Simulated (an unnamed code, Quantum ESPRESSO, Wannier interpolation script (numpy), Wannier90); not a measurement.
# Spin Hall response of AgPt, part 2 of 2

Wanted: a Wannier model of AgPt with spin–orbit coupling and its spin Hall conductivity.

Quantum ESPRESSO and Wannier90; PBE, plane waves, spinors with spin–orbit coupling; Wannier interpolation.

So far. Step 2 (SCF on spinors): The run, held to time reversal, converged; its Fermi energy lies at 20.11 eV on this program's zero.

### 7. Check of the interpolation

Level of this step: PBE plane-wave DFT on spinors with spin-orbit coupling, PseudoDojo norm-conserving fully relativistic potentials; Wannier interpolation (Wannier90).

Before any sum the model is held against the path.

w.win

```
(the same file with)
geninterp = true
```

Started as:

```bash
$ OMP_NUM_THREADS=1 postw90.x w > geninterp.out
```

The log of the run:

```text
[excerpt: banners, tables of k-points and intermediate centres left out]
                                    SYSTEM
                                    ------
                              Lattice Vectors (Ang)
                    a_1     1.397673   0.806947   4.746498
                    a_2    -1.397673   0.806947   4.746498
                    a_3     0.000000  -1.613894   4.746498
                   Unit Cell Volume:      32.11996  (Ang^3)
                        Reciprocal-Space Vectors (Ang^-1)
                    b_1     2.247731   1.297728   0.441251
                    b_2    -2.247731   1.297728   0.441251
                    b_3    -0.000000  -2.595456   0.441251
 *----------------------------------------------------------------------------*
 |   Site       Fractional Coordinate          Cartesian Coordinate (Ang)     |
 +----------------------------------------------------------------------------+
 | ag   1   0.00000   0.00000   0.00000   |    0.00000   0.00000   0.00000    |
 | pt   1   0.50000   0.50000   0.50000   |    0.00000   0.00000   7.11975    |
 *----------------------------------------------------------------------------*
 *-------------------------------- POSTW90 -----------------------------------*
 |  Number of Wannier Functions               :                36             |
 |  Number of electrons per state             :                 1             |
 |  Scissor shift applied to conduction bands :             0.000             |
 |  Number of valence bands                   :       not defined             |
 |  Fermi energy (eV)                         :             0.000             |
 |  Output verbosity (1=low, 5=high)          :                 1             |
 |  Timing Level (1=low, 5=high)              :                 1             |
[... cut ...]
 *----------------------------------------------------------------------------*
 *----------------------------------------------------------------------------*
 *------------------------Generic Band Interpolation--------------------------*
 |  Compute Properties at given k-points      :                 T             |
 |  Calculate band gradients                  :                 F             |
 |  Write data into a single file             :                 T             |
 *----------------------------------------------------------------------------*
 *---------------------------------- K-MESH ----------------------------------*
 +----------------------------------------------------------------------------+
 |                    Distance to Nearest-Neighbour Shells                    |
 |                    ------------------------------------                    |
 |          Shell             Distance (Ang^-1)          Multiplicity         |
 |          -----             -----------------          ------------         |
 +----------------------------------------------------------------------------+
 | The b-vectors are chosen automatically                                     |
 | The following shells are used:                       1,  2                 |
 +----------------------------------------------------------------------------+
 |                        Shell   # Nearest-Neighbours                        |
 |                        -----   --------------------                        |
 |                          1               2                                 |
 |                          2               6                                 |
 +----------------------------------------------------------------------------+
 | Completeness relation is fully satisfied [Eq. (B1), PRB 56, 12847 (1997)]  |
 +----------------------------------------------------------------------------+
 |                  b_k Vectors (Ang^-1) and Weights (Ang^2)                  |
 |                  ----------------------------------------                  |
 |            No.         b_k(x)      b_k(y)      b_k(z)        w_b           |
 |            ---        --------------------------------     --------        |
 +----------------------------------------------------------------------------+
 |                           b_k Directions (Ang^-1)                          |
 |                           -----------------------                          |
 |            No.           x           y           z                         |
 |            ---        --------------------------------                     |
 +----------------------------------------------------------------------------+
 Reading restart information from file w.chk :
 written on   at 20:46:20 ... done
 *---------------------------------------------------------------------------*
 |                      Generic Band Interpolation routines                  |
 *---------------------------------------------------------------------------*
 |                                All done.                                  |
 *---------------------------------------------------------------------------*
 *===========================================================================*
 *===========================================================================*
 All done: postw90 exiting
```

Wannier model against the run's bands. Electronic bands along the path, in eV, zero at the Fermi level; # counts the bands kept:

| point | #17 | #18 | #19 | #20 | #21 | #22 | #23 | #24 |
| --- | --- | --- | --- | --- | --- | --- | --- | --- |
| Γ | -2.22 | -2.22 | -0.92 | -0.92 | -0.58 | -0.58 | -0.26 | -0.26 |
| halfway | -2.46 | -2.46 | -2.35 | -2.35 | -0.97 | -0.97 | -0.40 | -0.40 |
| T | -3.20 | -3.20 | -2.53 | -2.53 | -1.15 | -1.15 | -0.55 | -0.55 |
| halfway | -2.03 | -2.03 | -1.08 | -1.08 | -0.71 | -0.71 | -0.05 | -0.05 |
| H2 | -1.88 | -1.88 | -0.83 | -0.83 | 4.65 | 4.65 | 4.97 | 4.97 |
| halfway | -1.90 | -1.90 | -0.90 | -0.90 | 4.49 | 4.49 | 5.05 | 5.05 |
| H0 | -1.88 | -1.88 | -0.83 | -0.83 | 4.65 | 4.65 | 4.97 | 4.97 |
| halfway | -1.50 | -1.50 | -1.24 | -1.24 | 3.32 | 3.32 | 3.63 | 3.63 |
| L | -1.57 | -1.57 | 0.40 | 0.40 | 1.49 | 1.49 | 3.10 | 3.10 |
| halfway | -2.56 | -2.56 | -1.47 | -1.47 | -0.88 | -0.88 | 3.08 | 3.08 |
| Γ | -2.22 | -2.22 | -0.92 | -0.92 | -0.58 | -0.58 | -0.26 | -0.26 |

The same for DFT:

| point | #17 | #18 | #19 | #20 | #21 | #22 | #23 | #24 |
| --- | --- | --- | --- | --- | --- | --- | --- | --- |
| Γ | -2.22 | -2.22 | -0.92 | -0.92 | -0.58 | -0.58 | -0.26 | -0.26 |
| T | -3.20 | -3.20 | -2.53 | -2.53 | -1.15 | -1.15 | -0.55 | -0.55 |
| H2 | -1.88 | -1.88 | -0.83 | -0.83 | 4.51 | 4.51 | 4.58 | 4.58 |
| H0 | -1.88 | -1.88 | -0.83 | -0.83 | 4.51 | 4.51 | 4.58 | 4.58 |
| L | -1.57 | -1.57 | 0.40 | 0.40 | 1.49 | 1.49 | 3.06 | 3.06 |
| Γ | -2.22 | -2.22 | -0.92 | -0.92 | -0.58 | -0.58 | -0.26 | -0.26 |

This step gave:

| Item | Value |
| --- | --- |
| miss along the path near the Fermi energy, r.m.s. | 0.0049 eV |
| miss along the path near the Fermi energy, largest | 0.0257 eV |

### 8. Sums over the zone

Now the model is summed over the zone. Several meshes show the convergence; the finer ones use the symmetry of the state to skip equivalent points.

A script takes Wannier90's subspace and gauge as they are, with no iterations of its own, and reads the exact spin matrices. Pairs of states closer than 0.02 eV are damped in the spin and orbital sums (the key broadening serves the optics alone). Meshes are rounded to multiples of the Wannier mesh, and the results are averaged over the point group, which imposes its zeros and equalities. 

berry.in

```
seed = w
model = wannier90
reduce_mesh = true
fermi_energy = 20.11406
temperature = 100
threads = 2
electrons = 21
meshes = 18 18 18  36 36 36  54 54 54
outer_window = 11.08 60.61
frozen_window = 11.08 23.11
broadening = 0.2
```

Started as:

```bash
$ python berry.py berry.in
```

The log of the run:

```text
Wannier interpolation of Berry-phase quantities

 bands 74, functions 36, k-points 216 (6 6 6), neighbours 8
 states in the outer window: 66 to 72; frozen: 20 to 24
 subspace: Omega_I = 27.4563 A^2 [...]; least singular value of the projections 1.38e-01; [...]; share on the trial orbitals 0.9936
 total spread 47.8783 A^2
   n      centre (A)                     spread (A^2)
   1    0.0000    0.0000    0.0000     1.8803
   2    0.0000    0.0000    0.0000     1.8803
   3    0.0000    0.0000    0.0000     2.0098
   4    0.0000    0.0000    0.0000     2.0098
   5    0.0000    0.0000    0.0000     1.9860
   6    0.0000    0.0000    0.0000     1.9860
[...]
sums are averaged over 24 operations of the point group (12 with time reversal)
 Fermi level of the model for 21 electrons at 100 K: 20.0979 eV (-16 meV from the typed one)
 model ready after 16 s

 anomalous Hall conductivity at the Fermi level (S/cm)
   mesh            T = 0: yz          zx          xy    |  T: yz          zx          xy       seconds   points summed
   18   18   18          0.0         0.0         0.0  |         0.0         0.0         0.0      12.2      5832
   36   36   36          0.0         0.0         0.0  |         0.0         0.0         0.0      14.5      6912
   54   54   54          0.0         0.0         0.0  |         0.0         0.0         0.0      39.4     18360
 mesh 18 18 18: spin Hall z:xy x:yz y:zx    1128.0     657.9     567.6; orbital    1683.9   -1411.7    -532.1; Nernst   0.000   0.000   0.000
 mesh 36 36 36: spin Hall z:xy x:yz y:zx    1108.7     658.8     569.4; orbital    1817.6   -1438.7    -530.9; Nernst   0.000   0.000   0.000
 mesh 54 54 54: spin Hall z:xy x:yz y:zx    1155.7     664.0     574.6; orbital    1757.9   -1430.2    -535.5; Nernst   0.000   0.000   0.000
 largest part removed by the averaging on the shifted mesh 18 18 18 (noise of model and mesh): ahc 0, shc 3, ohc 94

 at the Fermi level, T = 100 K: states below 21.013, density of states 0.883 /eV a cell
[...]
plasma energies xx yy zz (eV):    7.087    7.087    4.313
[...]
spin Hall conductivity ((hbar/e) S/cm); rows current, columns field
   x         5.8        0.0        0.0
             0.0       -5.8      664.0
             0.0     -574.6        0.0
   y         0.0       -5.8     -664.0
            -5.8        0.0        0.0
           574.6        0.0        0.0
   z         0.0     1155.7        0.0
         -1155.7        0.0        0.0
             0.0        0.0        0.0
 orbital (atom-centred) Hall conductivity ((hbar/e) S/cm); rows current, columns field
   x        78.9        0.0        0.0
             0.0      -78.9    -1430.2
             0.0      535.5        0.0
   y         0.0      -78.9     1430.2
           -78.9        0.0        0.0
          -535.5        0.0        0.0
   z         0.0     1757.9        0.0
         -1757.9        0.0        0.0
             0.0        0.0        0.0
[...]
done after 82 s
```

The job ended after 82 s (2 threads; peak memory 0.74 GiB; 2.6 min of CPU time).

The model follows the run's bands within 1.5 eV of the Fermi energy to 4.9 meV r.m.s. and 26 meV at worst, inside the 50 and 400 meV that were set as limits.

On the meshes from coarse to fine the spin Hall component z:xy at 100 K reads 1128, 1109 and 1156 (hbar/e) S/cm. The last step changes it by about 4 %.

T = 100 K, mesh [54, 54, 54]. The spin Hall conductivity by shift of the Fermi energy, zero at the neutral filling; values in (hbar/e) S/cm:

| shift of the Fermi energy (eV) | z:xy | x:yz | y:zx |
| --- | --- | --- | --- |
| -1.50 | -189 | 207 | 111 |
| -1.40 | -347 | 355 | 308 |
| -1.30 | -185 | 566 | 547 |
| -1.20 | -10.4 | 708 | 706 |
| -1.10 | 246 | 735 | 750 |
| -1.00 | 416 | 760 | 766 |
| -0.90 | 642 | 849 | 822 |
| -0.80 | 821 | 861 | 830 |
| -0.65 | 1058 | 781 | 756 |
| -0.55 | 1166 | 701 | 674 |
| -0.45 | 1160 | 682 | 630 |
| -0.35 | 1146 | 636 | 562 |
| -0.25 | 1173 | 619 | 535 |
| -0.15 | 1084 | 626 | 544 |
| -0.05 | 1107 | 646 | 560 |
| 0.00 | 1156 | 664 | 575 |
| 0.05 | 1140 | 680 | 589 |
| 0.15 | 1149 | 714 | 621 |
| 0.25 | 1237 | 741 | 649 |
| 0.35 | 1336 | 784 | 689 |
| 0.45 | 1260 | 786 | 696 |
| 0.55 | 1170 | 715 | 642 |
| 0.65 | 958 | 630 | 578 |
| 0.80 | 703 | 552 | 516 |
| 0.90 | 610 | 502 | 472 |
| 1.00 | 490 | 467 | 441 |
| 1.10 | 427 | 427 | 402 |
| 1.20 | 391 | 386 | 363 |
| 1.30 | 341 | 353 | 330 |
| 1.40 | 317 | 319 | 296 |
| 1.50 | 302 | 289 | 266 |

Lorentzian half width 0.2 eV; sound only where both levels lie in the frozen window. Interband conductivity against photon energy:

| photon energy (eV) | Re xx = Re yy (S/cm) | Re zz (S/cm) |
| --- | --- | --- |
| 0.000 | 1060 | 1345 |
| 0.200 | 1231 | 1573 |
| 0.400 | 1945 | 2536 |
| 0.600 | 3255 | 4196 |
| 0.800 | 4200 | 5279 |
| 1.000 | 4592 | 5634 |
| 1.200 | 4413 | 5425 |
| 1.400 | 4166 | 5237 |
| 1.600 | 3921 | 5199 |
| 1.800 | 3722 | 5202 |
| 2.000 | 3688 | 5250 |
| 2.200 | 3733 | 5259 |
| 2.400 | 3864 | 5144 |
| 2.600 | 4041 | 5017 |
| 2.800 | 4111 | 4773 |
| 3.000 | 4154 | 4523 |
| 3.200 | 4154 | 4274 |
| 3.400 | 4121 | 4113 |
| 3.600 | 4056 | 3920 |
| 3.800 | 3959 | 3832 |
| 4.000 | 3860 | 3665 |
| 4.200 | 3815 | 3573 |
| 4.400 | 3697 | 3449 |
| 4.600 | 3584 | 3362 |
| 4.800 | 3484 | 3270 |
| 5.000 | 3367 | 3191 |
| 5.200 | 3325 | 3170 |
| 5.400 | 3394 | 3147 |
| 5.600 | 3543 | 3108 |
| 5.800 | 3668 | 3173 |
| 6.000 | 3780 | 3233 |

### 9. Spin Hall conductivity by postw90

postw90 gives one component by its own formula, as a check of size and sign.

w.win

```
(the same file with)
berry = true
berry_task = shc
shc_method = qiao
berry_kmesh = 14 14 14
shc_alpha = 3
shc_beta = 1
shc_gamma = 2
kubo_adpt_smr = false
kubo_smr_fixed_en_width = 0.02
fermi_energy_min = 19.1141
fermi_energy_max = 21.1141
fermi_energy_step = 0.1
```

Started as:

```bash
$ OMP_NUM_THREADS=1 mpirun -n 2 postw90.x w > shc.out
```

The log of the run:

```text
[excerpt: banners, tables of k-points and intermediate centres left out]
                                    SYSTEM
                                    ------
                              Lattice Vectors (Ang)
                    a_1     1.397673   0.806947   4.746498
                    a_2    -1.397673   0.806947   4.746498
                    a_3     0.000000  -1.613894   4.746498
                   Unit Cell Volume:      32.11996  (Ang^3)
                        Reciprocal-Space Vectors (Ang^-1)
                    b_1     2.247731   1.297728   0.441251
                    b_2    -2.247731   1.297728   0.441251
                    b_3    -0.000000  -2.595456   0.441251
 *----------------------------------------------------------------------------*
 |   Site       Fractional Coordinate          Cartesian Coordinate (Ang)     |
 +----------------------------------------------------------------------------+
 | ag   1   0.00000   0.00000   0.00000   |    0.00000   0.00000   0.00000    |
 | pt   1   0.50000   0.50000   0.50000   |    0.00000   0.00000   7.11975    |
 *----------------------------------------------------------------------------*
 *-------------------------------- POSTW90 -----------------------------------*
 |  Number of Wannier Functions               :                36             |
 |  Number of electrons per state             :                 1             |
 |  Scissor shift applied to conduction bands :             0.000             |
 |  Number of valence bands                   :       not defined             |
 |  Fermi energy     :      21 steps from   19.114 to   21.114 eV             |
 |  Output verbosity (1=low, 5=high)          :                 1             |
 |  Timing Level (1=low, 5=high)              :                 1             |
[... cut ...]
 +----------------------------------------------------------------------------+
 | Completeness relation is fully satisfied [Eq. (B1), PRB 56, 12847 (1997)]  |
 +----------------------------------------------------------------------------+
 |                  b_k Vectors (Ang^-1) and Weights (Ang^2)                  |
 |                  ----------------------------------------                  |
 |            No.         b_k(x)      b_k(y)      b_k(z)        w_b           |
 |            ---        --------------------------------     --------        |
 +----------------------------------------------------------------------------+
 |                           b_k Directions (Ang^-1)                          |
 |                           -----------------------                          |
 |            No.           x           y           z                         |
 |            ---        --------------------------------                     |
 +----------------------------------------------------------------------------+
 Reading restart information from file w.chk :
 written on   at 20:46:20 ... done
 Reading overlaps from w.mmn in get_AA_R
 Reading spin matrices from w.spn in get_SS_R : Created
 Reading spin matrices from w.spn in get_SHC_R : Created
 Reading overlaps from w.mmn in get_SHC_R
 Properties calculated in module  b e r r y
   * Spin Hall Conductivity
     Qiao's SHC (Phys.Rev.B 98.214402)
     Fermi energy scan
 Calculation started
   k-points       wall      diff
 Interpolation grid: 14 14 14
 Using fixed smearing
       fixed smearing width    0.020 eV
 Output data files related to Spin Hall conductivity:
   * w-shc-fermiscan.dat
 All done: postw90 exiting
```

T = 0 K, mesh [14, 14, 14]. The spin Hall conductivity, y:zx by shift of the Fermi energy, zero at the Fermi energy typed for the model:

| shift of the Fermi energy (eV) | spin Hall conductivity, y:zx ((hbar/e) S/cm) |
| --- | --- |
| -1.000 | 663 |
| -0.900 | 814 |
| -0.800 | 850 |
| -0.700 | 759 |
| -0.600 | 755 |
| -0.500 | 670 |
| -0.400 | 562 |
| -0.300 | 508 |
| -0.200 | 514 |
| -0.100 | 531 |
| 0.000 | 582 |
| 0.100 | 598 |
| 0.200 | 586 |
| 0.300 | 540 |
| 0.400 | 593 |
| 0.500 | 701 |
| 0.600 | 705 |
| 0.700 | 614 |
| 0.800 | 592 |
| 0.900 | 565 |
| 1.000 | 423 |

The scan is centred on the Fermi energy typed for the model. At zero temperature and on this coarse mesh it is a rough check: at zero shift it gives 582, and the dense sum at 100 K gave 575 for this component.

### 10. By hand

The volume an atom is 16.06 Å³, and its cube root, d = 2.52 Å, serves as a length scale. One conductance quantum over that length gives (e²/h)/d = 3.874×10⁻⁵ S / 2.52×10⁻⁸ cm = 1537 S/cm. The computed 1156 (ħ/e) × S/cm is 0.75 of that. For a sample with a resistivity of 50 μΩ cm (σ = 2×10⁴ S/cm, a value assumed for the example) the spin Hall angle, θ = (2e/ħ) σ_s/σ, would be 2 × 1156/20000 = 12 %; authors who leave out the factor 2 quote half of that.

### 11. Results

* spin Hall conductivity z:xy (spin:current,field) at 100 K: 1156 (hbar/e) S/cm
* Wannier functions: 36, miss along the path 4.9 meV r.m.s. near the Fermi energy

The spin Hall conductivity z:xy is 1156 (hbar/e) S/cm, a sizeable value. Within ±1.0 eV this spin Hall component is largest in size, about 1336, with the Fermi energy shifted by 0.35 eV; away from zero shift the mesh wasn't checked. Along the transition series the intrinsic spin Hall conductivity tends to be negative up to about seven s and d electrons an atom and positive beyond, following the sign of L·S. This crystal has 10, and its sign follows the trend. Only the intrinsic part is computed; wherever there are carriers, scattering adds side-jump and skew parts of either sign. The cell comes from a database of computed structures and need not be a phase that has been made.

[Logs and program files are shortened in this print: banners, set-up blocks, solver, clock and traceback lines can be left out without a mark of their own.]

[Logs are printed without paths, hosts, clocks, repeated set-up lines and the standing remarks that a program may print on its own settings, such as how far it seeks lower states.]

[Hosts, paths, dates, database ids (printed as entryN), source tags and the programs' standing remarks are cut or masked in the printed files.]

[Where a cell is said to come from a database of computed structures, the database is the Materials Project.]

[Lattice constants of own cells that a recipe calls measured were typed without a cited source.]

[This study's Quantum ESPRESSO runs used version 7.5.]
